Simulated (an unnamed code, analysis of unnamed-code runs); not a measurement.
# Be_Al in AlP (F-43m), charge 0, part 3 of 3

Wanted: the geometry of Be_Al at charge 0 in AlP (F-43m), and the states that it brings. We take a cell of 64 host atoms with 1 Al taken out and 1 Be put in.

unnamed code; plane-wave PAW DFT, PBE; relaxation and single points of a defect supercell.

So far: Starting point; Relaxing the atoms, PBE; Single point.

## 4. A twin run

Level of this step: plane-wave DFT, PBE; single point of a neutral defect supercell on the structure relaxed with PBE, settings changed (unnamed code).

The same structure is run with another model, to see what that does to the forces and levels; the change is named below.

Input file q0_M1.try0/input.yaml:

```yaml
crystal:
  lattice:
    - [11.01445076, 0.0, 0.0]
    - [0.0, 0.0, -11.01445076]
    - [0.0, 11.01445076, 0.0]
  atoms:
    - { symbol: Al, position: [0.00016056, 0.00085988, -0.00035193] }
    - { symbol: Al, position: [0.00034189, 0.25135131, 0.25013209] }
[... 5 atom lines left out ...]
    - { symbol: P, position: [0.38230184, 0.38300363, 0.38179312] }
[... 3 atom lines left out ...]
    - { symbol: Al, position: [0.25385565, 0.25456284, 0.49825249] }
[... 6 atom lines left out ...]
    - { symbol: Al, position: [0.25385976, 0.4994688, 0.25334326] }
[... 7 atom lines left out ...]
    - { symbol: Al, position: [0.25376855, 0.50275556, 0.74627571] }
[... 3 atom lines left out ...]
    - { symbol: P, position: [0.38210581, 0.61758386, 0.61637423] }
[... 2 atom lines left out ...]
    - { symbol: Al, position: [0.49876704, 0.25456458, 0.25334521] }
[... 7 atom lines left out ...]
    - { symbol: Al, position: [0.50206338, 0.25448099, 0.74627166] }
[... 1 atom line left out ...]
    - { symbol: Al, position: [0.74679465, 0.25448305, 0.50154286] }
[... 1 atom line left out ...]
    - { symbol: P, position: [0.61688392, 0.38281856, 0.61636602] }
[... 6 atom lines left out ...]
    - { symbol: P, position: [0.61689396, 0.61758497, 0.38159726] }
[... 3 atom lines left out ...]
    - { symbol: Be, position: [0.50137177, 0.50203989, 0.50083751] }
[... 1 atom line left out ...]
    - { symbol: Al, position: [0.74657748, 0.49886849, 0.74605095] }
[... 4 atom lines left out ...]
    - { symbol: P, position: [0.8746563, 0.87535125, 0.87414203] }
  host:
    repeats: [2, 2, 2]
    atoms:
      - { symbol: Al, position: [0.0, 0.0, 0.0] }
      - { symbol: Al, position: [0.0, 0.5, 0.5] }
      # ... 6 more atoms of the perfect host
basis:
  ecutwfc: 420
  xc_grid: 2
hamiltonian:
  xc: pbe
  pseudopotentials: { kind: paw, source: dft }
kpoints:
  mp_grid: { grid: [1, 1, 1] }
magnetization:
  spin_polarized: true
  initial_magnetization: 1
  spin_locking: { lock_magnetization: hard }
scf:
  occupations: { method: fermi_dirac, width: 0.01 }
  max_iter: 80
output:
  forces: true
  eigenvalues: true
  charged_corrections:
    epsilon: 8.12
    static_epsilon: 10.38
    defect_position: [0.5, 0.5, 0.5]
```

On the command line:

```sh
dft run input.yaml --threads 4 --pin off --max-ram 8478MiB --backend cpu --events-out ev --progress --plain --runs-dir out
```

Numbers of over 12 decimals in the logs are rounded to 6 here.

The log of the run:

```text
[...]
Warning: basis.ecutwfc = 420 eV is below the records' recommended 960 eV, and the density's cutoff is lower with it unless basis.ecutrho_ratio is high enough to keep the records' density cutoff: compare with a run at a higher cutoff
[...]
Crystal: 64 atoms, lattice volume = 1336.253 Å³
Basis set: ecut = 420 eV, 26001 PW (Γ), exchange–correlation on 216×216×216 points (8 copies of the dense FFT grid, shifted against one another)
Bands: 317, of which v1, the nominal top of the filled ones, is band 253 counted from 1 (252 counted from 0)
Symmetry: 2 space group operations
[...]
k-points: 1
[...]
Starting moments: Σ|m| = 1 μB on 64 of 64 sites
[...]
SCF iter   1: F=—  HF=-99906.929939 eV  |F-HF|=—  |Δ(HF+E_count)|=         —  Δρ=2.90e-2 (↑2.90e-2 ↓2.74e-2)  dr2=4.43e1  dr2_m=2.43e-2  M=1.000 μB ∫|m|=1.008 μB  β_m=0.30  ethr=3.10e-3  ⟨swp⟩=7.0  Hψ=2690  notcnv=0  defer=46
[...]
SCF iter  10: F=-99893.614045 eV  HF=-99893.614045 eV  |F-HF|=3.93e-9  |Δ(HF+E_count)|=   1.04e-7  Δρ=3.60e-7 (↑3.21e-7 ↓3.60e-7)  dr2=1.20e-8  dr2_m=1.86e-11  M=1.000 μB ∫|m|=1.076 μB  ethr=1.98e-11  ⟨swp⟩=4.0  Hψ=1458  notcnv=0
SCF 1 converged in 10 iterations: F = -99893.614045 eV  dr2 = 1.20e-8
[...]
SCF converged after 10 iterations
[...]
Magnetization: 1.0000 μB (253.0000 up, 252.0000 down)
Absolute magnetization: 1.0767 μB (∫|ρ↑−ρ↓|, with the PAW one-centre terms)
[...]
Per-site moments (μB) at R_I (Å): [(0.00137436, 0.983112), (0.00115746, 0.982489), (0.00115727, 0.982451), [... 61 left out ...]
Free energy (F): -99893.614045 eV
[...]
Internal energy: -99893.607070 eV  (E = F + TS)
E sigma→0 (E₀):  -99893.610558 eV
Entropy (-TS):   -0.006975 eV (-0.109 meV/atom)
Fermi energy:    5.629769 (↑ 6.389355, ↓ 5.627326) eV
[...]
--- Forces (eV/Å), atoms counted from 1 ---
  atom   1  Al     0.00013296    -0.00009514     0.00009514
  atom   2  Al     0.00262380     0.00553030    -0.00553030
  [... 5 atoms left out ...]
  atom   8  P     -0.01035042    -0.01029821     0.01029821
  [... 3 atoms left out ...]
  atom  12  Al     0.03816260    -0.01624536    -0.03836437
  [... 14 atoms left out ...]
  atom  27  Al     0.03823638    -0.03695606    -0.02111080
  [... 3 atoms left out ...]
  atom  31  P     -0.01098400     0.01125339    -0.01125339
  [... 2 atoms left out ...]
  atom  34  Al    -0.01606240     0.03803189    -0.03803189
  [... 7 atoms left out ...]
  atom  42  Al     0.02080019    -0.03652833    -0.03796071
  [... 1 atom left out ...]
  atom  44  Al    -0.03690927     0.02140725    -0.03747767
  [... 1 atom left out ...]
  atom  46  P      0.01160386     0.01196659     0.01183146
  [... 6 atoms left out ...]
  atom  53  P      0.01160386    -0.01183146    -0.01196659
  [... 3 atoms left out ...]
  atom  57  Be    -0.00270064    -0.00080039     0.00080039
  [... 7 atoms left out ...]
  max |Σ_I F_I| component: 3.42e-5 eV/Å
--- Band table (eV) ---
[...]
```

It took 21 s on 4 threads of Intel Xeon Platinum 8488C (Sapphire Rapids), shared host; peak memory 3.4 GiB; 80 s of CPU time.

The change under test: hamiltonian.pseudopotentials = {"kind": "paw", "source": "dft"}. Keys that steer the run, such as step limits, occupations and the start, can differ too, as the input shows.

With another functional, other potentials or another cell content the total energies don't compare. The largest force component is 0.038 eV/Å, against 0.001 at the end of the first run.

## 5. Summary of results

| Quantity | Value |
| --- | --- |
| charge | 0 |
| total moment | 1.00 μB, locked in the input |
| energy gained in the first finished relaxation of this state as set up | 1.05 eV, from the randomly displaced start |
| largest displacement from the ideal sites | 0.15 Å |
| neighbours of Be57 | P 2.23, P 2.23, P 2.23, P 2.27, Al 3.82, Al 3.82, Al 3.82, Al 3.84, Al 3.84, Al 3.84, Al 3.84, Al 3.84, Al 3.84, Al 3.86 Å |
| move of Be57 off its site | 0.03 Å |
| states at the filling edge | filled in part |

**Reading.** At charge 0 the cell relaxes by 1.05 eV from its start (a figure that depends in part on that start) in its first finished relaxation; after the last one (PBE) atoms stand up to 0.15 Å from the ideal sites. place-levels (PBE) holds charge 0 at 1 μB, and puts (0/−1) at 0.10 eV above the valence top, with a gap of 1.63 eV. The energy fell by 1.051 eV from the randomly displaced start; against the sites as typed, P46 ends farthest off, by 0.15 Å, once the mean shift is taken out. Under PBE at a 2×2×2 shifted mesh, some levels at the filling edge are filled in part, under a smearing of 0.01 eV. Under PBE the spin or a carrier reads as spread out; as far as it is, those hyperfine couplings shrink as the cell grows and aren't those of a centre alone. What this leaves open: PBE makes the gap too small and tends to spread out bound carriers.

[Logs are printed without paths, hosts, clocks, repeated set-up lines and the standing remarks that a program may print on its own settings, such as how far it seeks lower states.]

[Hosts, paths, dates, database ids (printed as entryN), source tags and the programs' standing remarks are cut or masked in the printed files.]

[A defect's name tells the site on which it was built; relaxed atoms can leave that site.]

[For some hosts the program warned that the k-mesh of the response run may be too coarse for force constants and the static dielectric constant; such warnings are not shown here.]
